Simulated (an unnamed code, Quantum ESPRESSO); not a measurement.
# Bands by layer and vacuum level of monolayer InSe, part 4 of 6

How far below the vacuum do the levels of monolayer InSe lie, and where along the normal do they sit?

What experiments report for this system:
- Band energy, depth of valence band inversion: VBM (along Gamma-K) above the upper valence band at Gamma: 50 meV (micro-ARPES; exfoliated monolayer under graphene; 100 K; Noisy data; graphene-covered monolayer; inversion depth small compared with its uncertainty). “Indirect to direct gap crossover in two-dimensional InSe revealed by ARPES”, 2019, arxiv:1901.06943.

The unnamed code and Quantum ESPRESSO 7.5; DFT, LDA, plane-wave PAW, default files, scalar-relativistic (the session's first sound run).

So far. Step 4 (Bands by layer): The largest force component on a free atom is 0.078 eV/Å. The relaxation held a dispersion term that this run leaves out, so the two needn't agree; the term doesn't enter the levels.

## (7) The same cell in Quantum ESPRESSO

This step: DFT, LDA, plane waves, ultrasoft GBRV pseudopotentials, scalar-relativistic (Quantum ESPRESSO 7.5).

System of this step: InSe. The cell holds 4 atoms: 2 Se and 2 In. Cell: a = 4.047 Å, b = 4.047 Å, c = 20.308 Å, α = 90.0°, β = 90.0°, γ = 120.0°. It derives from InSe. How the cell was made: sheets cut from a layered crystal; 1 sheet. Regions: L1, 1 atom (1 Se); L2, 1 atom (1 In); L3, 1 atom (1 In); rest, 1 atom (1 Se). Vacuum lies along c.

The main run's cell is run in Quantum ESPRESSO, with other potentials, to see which digits hang on the program.

scf.in reads:

```
&control
  calculation = 'scf'
  prefix = 'pes'
  outdir = './tmp'
  pseudo_dir = './pp'
  tprnfor = .true.
/
&system
  ibrav = 0
  nat = 4
  ntyp = 2
  ecutwfc = 40.0
  ecutrho = 200.0
  occupations = 'smearing'
  nbnd = 27
  smearing = 'fd'
  degauss = 0.00147
/
&electrons
  conv_thr = 4e-09
  mixing_beta = 0.3
  electron_maxstep = 120
  mixing_mode = 'local-TF'
/
ATOMIC_SPECIES
Se 78.9710 se_lda_v1.uspp.F.UPF
In 114.8180 in_lda_v1.4.uspp.F.UPF
CELL_PARAMETERS angstrom
 4.047329315 0.000000000 0.000000000
 -2.023664658 3.505090004 0.000000000
 0.000000000 0.000000000 20.307874640
ATOMIC_POSITIONS crystal
Se 0.333333333 0.666666667 0.626527271
In -0.000000000 -0.000000000 0.566965671
In -0.000000000 -0.000000000 0.433034329
Se 0.333333333 0.666666667 0.373472729
K_POINTS automatic
6 6 1 0 0 0
```

On the command line:

```sh
$ OMP_NUM_THREADS=1 mpirun -n 8 pw.x -nk 4 -in scf.in > scf.out
```

What it wrote:

```text
Program PWSCF v.7.5 starts

     This program is part of the open-source Quantum ESPRESSO suite
     for quantum simulation of materials; please cite
         "P. Giannozzi et al., J. Phys.:Condens. Matter 21 395502 (2009);
         "P. Giannozzi et al., J. Phys.:Condens. Matter 29 465901 (2017);
         "P. Giannozzi et al., J. Chem. Phys. 152 154105 (2020);
          URL
     in publications or presentations arising from this work. More details at

     Parallel version (MPI & OpenMP), running on       8 processor cores
     Number of MPI processes:                 8
     Threads/MPI process:                     1

     MPI processes distributed on     1 nodes
     112123 MiB available memory on the printing compute node when the environment starts

     Current dimensions of program PWSCF are:
     Max number of different atomic species (ntypx) = 10
     Max number of k-points (npk) =  40000
     Max angular momentum in pseudopotentials (lmaxx) =  4
     Message from routine setup:
     using ibrav=0 with symmetry is DISCOURAGED, use correct ibrav instead

     K-points division:     npool     =       4
     R & G space division:  proc/nbgrp/npool/nimage =       2
     Subspace diagonalization in iterative solution of the eigenvalue problem:
     a serial algorithm will be used

     Parallelization info
     --------------------
     sticks:   dense  smooth     PW     G-vecs:    dense   smooth      PW
     Min         402     324     99                46408    33310    5354
     Max         403     325    100                46429    33325    5355
     Sum         805     649    199                92837    66635   10709

     Using Slab Decomposition

     bravais-lattice index     =            0
     lattice parameter (alat)  =       7.6483  a.u.
     unit-cell volume          =    1944.1456 (a.u.)^3
     number of atoms/cell      =            4
     number of atomic types    =            2
     number of electrons       =        38.00
     number of Kohn-Sham states=           27
     kinetic-energy cutoff     =      40.0000  Ry
     charge density cutoff     =     200.0000  Ry
     scf convergence threshold =      4.0E-09
     mixing beta               =       0.3000
     number of iterations used =            8  local-TF  mixing
     Exchange-correlation=  SLA  PZ   NOGX NOGC
                           (   1   1   0   0   0   0   0)

     celldm(1)=   7.648344  celldm(2)=   0.000000  celldm(3)=   0.000000
     celldm(4)=   0.000000  celldm(5)=   0.000000  celldm(6)=   0.000000

     crystal axes: (cart. coord. in units of alat)
               a(1) = (   1.000000   0.000000   0.000000 )
               a(2) = (  -0.500000   0.866025   0.000000 )
               a(3) = (   0.000000   0.000000   5.017599 )

     reciprocal axes: (cart. coord. in units 2 pi/alat)
               b(1) = (  1.000000  0.577350 -0.000000 )
               b(2) = (  0.000000  1.154701  0.000000 )
               b(3) = (  0.000000 -0.000000  0.199299 )

     PseudoPot. # 1 for Se read from file:
     ./pp/se_lda_v1.uspp.F.UPF
     Pseudo is Ultrasoft + core correction, Zval =  6.0
     Generated by new atomic code, or converted to UPF format
     Using radial grid of  877 points,  6 beta functions with:
                l(1) =   0
                l(2) =   0
                l(3) =   1
                l(4) =   1
                l(5) =   2
                l(6) =   2
     Q(r) pseudized with  8 coefficients,  rinner =    1.300   1.300   1.300
                                                       1.300   1.300

     PseudoPot. # 2 for In read from file:
     ./pp/in_lda_v1.4.uspp.F.UPF
     Pseudo is Ultrasoft + core correction, Zval = 13.0
     Generated by new atomic code, or converted to UPF format
     Using radial grid of  889 points,  6 beta functions with:
                l(1) =   0
                l(2) =   0
                l(3) =   1
                l(4) =   1
                l(5) =   2
                l(6) =   2
     Q(r) pseudized with  6 coefficients,  rinner =    1.400   1.400   1.400
                                                       1.400   1.400

     atomic species   valence    mass     pseudopotential
     Se                6.00    78.97100     Se( 1.00)
     In               13.00   114.81800     In( 1.00)

     12 Sym. Ops. (no inversion) found

   Cartesian axes

     site n.     atom                  positions (alat units)
         1        Se     tau(   1) = (  -0.0000000   0.5773503   3.1436625  )
         2        In     tau(   2) = (   0.0000000   0.0000000   2.8448063  )
         3        In     tau(   3) = (   0.0000000   0.0000000   2.1727925  )
         4        Se     tau(   4) = (  -0.0000000   0.5773503   1.8739363  )

     number of k points=     7  Fermi-Dirac smearing, width (Ry)=  0.0015
                       cart. coord. in units 2pi/alat
        k(    1) = (   0.0000000   0.0000000   0.0000000), wk =   0.0555556
        k(    2) = (   0.0000000   0.1924501   0.0000000), wk =   0.3333333
        k(    3) = (   0.0000000   0.3849002   0.0000000), wk =   0.3333333
        k(    4) = (   0.0000000  -0.5773503   0.0000000), wk =   0.1666667
        k(    5) = (   0.1666667   0.2886751   0.0000000), wk =   0.3333333
        k(    6) = (   0.1666667   0.4811252   0.0000000), wk =   0.6666667
        k(    7) = (   0.3333333   0.5773503   0.0000000), wk =   0.1111111

     Dense  grid:    92837 G-vectors     FFT dimensions: (  36,  36, 180)

     Smooth grid:    66635 G-vectors     FFT dimensions: (  32,  32, 160)

     Initial potential from superposition of free atoms

     starting charge      34.9999, renormalised to      38.0000

     negative rho (up, down):  3.305E-04 0.000E+00
     Starting wfcs are   26 randomized atomic wfcs +    1 random wfcs

     Self-consistent Calculation

     iteration #  1     ecut=    40.00 Ry     beta= 0.30
     Davidson diagonalization with overlap
     ethr =  1.00E-02,  avg # of iterations =  5.7

     negative rho (up, down):  2.044E-05 0.000E+00

     total energy              =    -353.36033242 Ry
     estimated scf accuracy    <       4.14518625 Ry

     iteration #  2     ecut=    40.00 Ry     beta= 0.30
     Davidson diagonalization with overlap
     ethr =  1.00E-02,  avg # of iterations =  1.0

     negative rho (up, down):  1.395E-05 0.000E+00

[...]
Davidson diagonalization with overlap
     ethr =  2.00E-04,  avg # of iterations =  9.1

     negative rho (up, down):  6.429E-06 0.000E+00

     total energy              =    -352.72082092 Ry
     estimated scf accuracy    <       0.02063554 Ry

     iteration #  5     ecut=    40.00 Ry     beta= 0.30
     Davidson diagonalization with overlap
     ethr =  5.43E-05,  avg # of iterations =  2.4

     negative rho (up, down):  1.187E-06 0.000E+00

     total energy              =    -352.72487559 Ry
     estimated scf accuracy    <       0.00103955 Ry

     iteration #  6     ecut=    40.00 Ry     beta= 0.30
     Davidson diagonalization with overlap
     ethr =  2.74E-06,  avg # of iterations =  7.6

     negative rho (up, down):  7.374E-07 0.000E+00

     total energy              =    -352.72457409 Ry
     estimated scf accuracy    <       0.00065885 Ry

     iteration #  7     ecut=    40.00 Ry     beta= 0.30
     Davidson diagonalization with overlap
     ethr =  1.73E-06,  avg # of iterations =  3.3

     negative rho (up, down):  7.710E-07 0.000E+00

     total energy              =    -352.72478305 Ry
     estimated scf accuracy    <       0.00010988 Ry

     iteration #  8     ecut=    40.00 Ry     beta= 0.30
     Davidson diagonalization with overlap
     ethr =  2.89E-07,  avg # of iterations =  3.0

     negative rho (up, down):  1.944E-05 0.000E+00

     total energy              =    -352.72480439 Ry
     estimated scf accuracy    <       0.00012354 Ry

     iteration #  9     ecut=    40.00 Ry     beta= 0.30
     Davidson diagonalization with overlap
     ethr =  2.89E-07,  avg # of iterations =  4.3

     negative rho (up, down):  1.917E-04 0.000E+00

     total energy              =    -352.72478588 Ry
     estimated scf accuracy    <       0.00009371 Ry

     iteration # 10     ecut=    40.00 Ry     beta= 0.30
     Davidson diagonalization with overlap
     ethr =  2.47E-07,  avg # of iterations =  5.1

     negative rho (up, down):  4.946E-04 0.000E+00

     total energy              =    -352.72479745 Ry
     estimated scf accuracy    <       0.00002497 Ry

     iteration # 11     ecut=    40.00 Ry     beta= 0.30
     Davidson diagonalization with overlap
     ethr =  6.57E-08,  avg # of iterations =  4.0

     negative rho (up, down):  4.837E-04 0.000E+00

     total energy              =    -352.72480251 Ry
     estimated scf accuracy    <       0.00000126 Ry

     iteration # 12     ecut=    40.00 Ry     beta= 0.30
     Davidson diagonalization with overlap
     ethr =  3.32E-09,  avg # of iterations =  4.1

     negative rho (up, down):  4.327E-04 0.000E+00

     total energy              =    -352.72480325 Ry
     estimated scf accuracy    <       0.00000051 Ry

     iteration # 13     ecut=    40.00 Ry     beta= 0.30
     Davidson diagonalization with overlap
     ethr =  1.33E-09,  avg # of iterations =  2.0

     negative rho (up, down):  3.925E-04 0.000E+00

     total energy              =    -352.72480320 Ry
     estimated scf accuracy    <       0.00000007 Ry

     iteration # 14     ecut=    40.00 Ry     beta= 0.30
     Davidson diagonalization with overlap
     ethr =  1.90E-10,  avg # of iterations =  1.9

     negative rho (up, down):  3.547E-04 0.000E+00

     total energy              =    -352.72480317 Ry
     estimated scf accuracy    <       0.00000004 Ry

     iteration # 15     ecut=    40.00 Ry     beta= 0.30
     Davidson diagonalization with overlap
     ethr =  9.32E-11,  avg # of iterations =  2.3

     negative rho (up, down):  3.506E-04 0.000E+00

     End of self-consistent calculation

          k = 0.0000 0.0000 0.0000 (  8363 PWs)   bands (ev):

   -15.6036 -15.3599 -15.3599 -15.2458 -15.2458 -15.2453 -15.2453 -15.0635
   -15.0383 -15.0383 -14.2473 -14.0339  -6.9614  -4.4357  -2.1836  -2.1836
    -2.0840  -2.0840  -1.5004  -0.2021   0.9835   3.2403   3.2403   4.0946
     4.2389   4.5784   4.5784

          k = 0.0000 0.1925 0.0000 (  8311 PWs)   bands (ev):

   -15.6050 -15.4503 -15.3722 -15.3583 -15.2559 -15.2297 -15.2265 -15.0853
   -15.0405 -14.9538 -13.9652 -13.7855  -6.8703  -4.7004  -3.3933  -3.0655
    -2.5071  -2.3655  -1.4017   0.8625   1.6688   2.6668   3.5308   3.6815
     4.3858   4.6145   5.1637

          k = 0.0000 0.3849 0.0000 (  8286 PWs)   bands (ev):

   -15.6559 -15.5264 -15.5236 -15.3593 -15.2721 -15.1925 -15.1893 -15.0995
   -15.0443 -14.8853 -13.3895 -13.2590  -7.0247  -5.8774  -4.2860  -3.2041
    -3.0439  -2.8423  -1.8339   0.8444   1.0390   3.0678   3.2412   3.7424
     5.0893   5.2020   5.9888

          k = 0.0000-0.5774 0.0000 (  8318 PWs)   bands (ev):

   -15.7008 -15.5802 -15.5305 -15.3612 -15.2800 -15.1725 -15.1711 -15.1058
   -15.0459 -14.8611 -13.0630 -12.9611  -7.3838  -6.5341  -4.1039  -3.2756
    -3.0507  -3.0313  -2.4567   0.6936   0.7665   2.7253   3.0246   3.7277
     5.6406   6.1299   6.2525

          k = 0.1667 0.2887 0.0000 (  8310 PWs)   bands (ev):

   -15.6322 -15.5188 -15.4886 -15.3632 -15.2621 -15.2091 -15.2035 -15.0920
   -15.0461 -14.8997 -13.5404 -13.3977  -6.8917  -5.4661  -4.0367  -3.3379
    -3.1927  -3.0675  -1.5841   1.5537   1.7583   2.6069   3.5929   3.6794
     4.2819   5.0605   5.3906

          k = 0.1667 0.4811 0.0000 (  8292 PWs)   bands (ev):

   -15.6894 -15.5731 -15.5316 -15.3718 -15.2663 -15.1891 -15.1818 -15.0938
   -15.0532 -14.8640 -13.0675 -12.9652  -7.2289  -6.3137  -4.2754  -3.7820
    -3.6841  -2.9152  -2.2534   1.2778   1.4822   2.7736   3.4322   3.7011
     5.0485   5.9821   5.9986

          k = 0.3333 0.5774 0.0000 (  8286 PWs)   bands (ev):

   -15.7002 -15.5917 -15.5323 -15.3831 -15.2530 -15.2001 -15.1823 -15.0747
   -15.0717 -14.8567 -12.8951 -12.8090  -7.2549  -6.3779  -4.8309  -4.4579
    -3.3124  -2.7767  -2.6533   1.1201   1.7782   2.6535   3.7206   4.7530
     5.7264   6.0792   6.4137

     the Fermi energy is    -0.7739 ev

!    total energy              =    -352.72480318 Ry
     estimated scf accuracy    <          1.2E-09 Ry
     smearing contrib. (-TS)   =      -0.00000000 Ry
     internal energy E=F+TS    =    -352.72480318 Ry

     The total energy is F=E-TS. E is the sum of the following terms:
     one-electron contribution =   -1156.37504335 Ry
     hartree contribution      =     592.98834103 Ry
     xc contribution           =    -132.96151539 Ry
     ewald contribution        =     343.62341455 Ry

     convergence has been achieved in  15 iterations

     negative rho (up, down):  3.506E-04 0.000E+00

     Forces acting on atoms (cartesian axes, Ry/au):

     atom    1 type  1   force =     0.00000000    0.00000000    0.00319166
     atom    2 type  2   force =    -0.00000000   -0.00000000    0.00181388
     atom    3 type  2   force =     0.00000000   -0.00000000   -0.00181388
     atom    4 type  1   force =     0.00000000    0.00000000   -0.00319166

     Total force =     0.005192     Total SCF correction =     0.000194

     XML data file, charge density, pseudopotentials, collected wavefunctions

     Called by init_run:

     Called by electrons:

     Called by c_bands:

     Called by *egterg:

     Called by h_psi:

     General routines

     Parallel routines

=------------------------------------------------------------------------------=
   JOB DONE.
=------------------------------------------------------------------------------=
```

This step gave:

| Item | Value |
| --- | --- |
| free energy | -4799.0654 eV |
| Fermi energy | -0.7739 eV |
| gap on the k-mesh | 1.200 eV |

## (8) Quantum ESPRESSO: planar potential

pp.x writes the bare plus Hartree potential and average.x takes its planar mean, whose flat part in the vacuum is the vacuum level.

pp.in reads:

```
&inputpp
  prefix = 'pes'
  outdir = './tmp'
  filplot = 'v.dat'
  plot_num = 11
/
```

average.in reads:

```
1
v.dat
1.0
400
3
3.779
```

On the command line:

```sh
$ OMP_NUM_THREADS=1 pp.x -in pp.in > pp.out
$ OMP_NUM_THREADS=1 average.x < average.in > average.out
```

What it wrote:

```text
[banner, memory and clock lines left out]
Program POST-PROC v.7.5 starts

          URL

     ./tmp/pes.save/

     IMPORTANT: XC functional enforced from input :
     Exchange-correlation= PZ
                           (   1   1   0   0   0   0   0)
     Any further DFT definition will be discarded
     Please, verify this is what you really want

     G-vector sticks info

     negative rho (up, down):  3.506E-04 0.000E+00

     Calling punch_plot, plot_num =  11
     Writing data to file  v.dat
     Message from routine chdens:
     namelist plot not found or invalid, exiting
```

This step gave:

```
ionisation potential, upper face                                    : 6.037 eV
upper vacuum level less the lowest empty level (Kohn–Sham affinity) : 4.837 eV
ionisation potential, lower face                                    : 6.037 eV
```

The planar mean, electrostatic potential oscillates, so the rows of the table below give means over windows of 1 Å about each position, cut where the curve ends. Its maxima inside the range that stand out by 2 % of the span (Å: eV): 8.2: -7.98, 10.2: 3.16, 12.1: -7.98. Its minima: 7.7: -10.3, 8.7: -9.21, 11.6: -9.21, 12.6: -10.3.

From the valence-band maximum. Table of planar mean, electrostatic potential by z; means over each step:

z (Å), planar mean, electrostatic potential (eV) and a bar from the least value:
```
        0        6.0 ##############################
        1        6.0 ##############################
        2        6.0 ##############################
        3        6.0 ##############################
        4        6.0 ##############################
        5        6.0 ##############################
        6        5.5 #############################
        7       -1.5 ###############
        8       -9.0 
        9       -6.9 ####
       10        2.1 ######################
       11       -4.0 ##########
       12       -8.7 #
       13       -5.7 #######
       14        4.8 ############################
       15        6.0 ##############################
       16        6.0 ##############################
       17        6.0 ##############################
       18        6.0 ##############################
       19        6.0 ##############################
       20        6.0 ##############################
```

(Continued in part 5 of 6.)

[Logs are printed without paths, hosts, clocks, repeated set-up lines and the standing remarks that a program may print on its own settings, such as how far it seeks lower states.]

[Hosts, paths, dates, database ids (printed as entryN), source tags and the programs' standing remarks are cut or masked in the printed files.]

[Maps of the electrostatic potential energy from the unnamed code leave out the sawtooth potential of an applied field or a dipole correction, so their vacuum need not be flat; work functions include it.]
